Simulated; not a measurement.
Records of electronic-structure calculations.

```json
{"subject": "The energy per atom of Fe (bcc)", "lattice_ang": [[-1.4165, 1.4165, 1.4165], [1.4165, -1.4165, 1.4165], [1.4165, 1.4165, -1.4165]], "atoms": [["Fe", 0.0, 0.0, 0.0]], "method": "plane-wave PAW DFT, PBE; relaxation of a reference phase for chemical potentials; PAW set soft_1", "program": "unnamed code", "settings": "cutoff 420 eV, 19×19×19 k-mesh, smearing width 0.05 eV, PAW set soft 1, starting moments 2.5 μB", "cost": "1 run, 21 s in all on 2 threads of Arm Neoverse V2, shared host (the runs of this entry)", "notes": "The run is spin-polarised, with a total moment of 2.19 μB a cell (absolute 2.30).", "results": {"volume_per_atom_start_and_end": "11.78 and 11.37 Å³", "cell_vectors_at_the_end_lengths": "2.453, 2.453, 2.453 Å", "total_moment_per_atom": "2.19 μB"}}
```

[Logs are printed without paths, hosts, clocks, repeated set-up lines and the standing remarks that a program may print on its own settings, such as how far it seeks lower states.]

[Hosts, paths, dates, database ids (printed as entryN), source tags and the programs' standing remarks are cut or masked in the printed files.]
